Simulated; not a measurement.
# Calculated records

```json
{"subject": "Tc of YbInCu4 (F-43m) from its phonons", "lattice_ang": [[0.0, 3.5521, 3.5521], [3.5521, 0.0, 3.5521], [3.5521, 3.5521, 0.0]], "atoms": [["Yb", 0.25, 0.25, 0.25], ["In", 0.0, 1.0, 0.0], ["Cu", 0.6255, 0.6255, 0.6255], ["Cu", 0.1235, 0.6255, 0.6255], ["Cu", 0.6255, 0.6255, 0.1235], ["Cu", 0.6255, 0.1235, 0.6255]], "method": "DFT PBEsol, scalar-relativistic, plane waves, PAW; PAW set soft_1", "program": "unnamed code", "settings_of_one_run": "cutoff 420 eV, 6×6×6 k-mesh, Methfessel-Paxton occupations, smearing width 0.2 eV, 12×12×12 scattering mesh, 2×2×2 q-mesh, PAW set soft 1", "cost": "7 runs, 18 min in all on 8 threads of Arm Neoverse V1, shared host (the runs of this entry)", "notes": "The resistivity is not converged: the component that moves most changes by 45 % between the two finest meshes at 300 K. By the run’s own test λ is not converged in the fine mesh: it moves by 40 % between the two finest, and by up to 90 % in the other runs. The run’s transport test calls it not converged in the mesh; ρ(300 K) moves by 45 % in the component that moves most. These meshes are coarse. μ* is a typed number, phonons are harmonic, and spin fluctuations are left out; with λ this near or under μ*(1 + 0.62 λ), the formulas give Tc only to its order of magnitude, or none.", "results": {"meshes": "q 2×2×2, k 6×6×6, scattering 12×12×12", "coupling_constant_lambda": "0.146", "log_mean_phonon_energy_omega_log": "13.3 meV"}}
```

[Logs are printed without paths, hosts, clocks, repeated set-up lines and the standing remarks that a program may print on its own settings, such as how far it seeks lower states.]

[Hosts, paths, dates, database ids (printed as entryN), source tags and the programs' standing remarks are cut or masked in the printed files.]
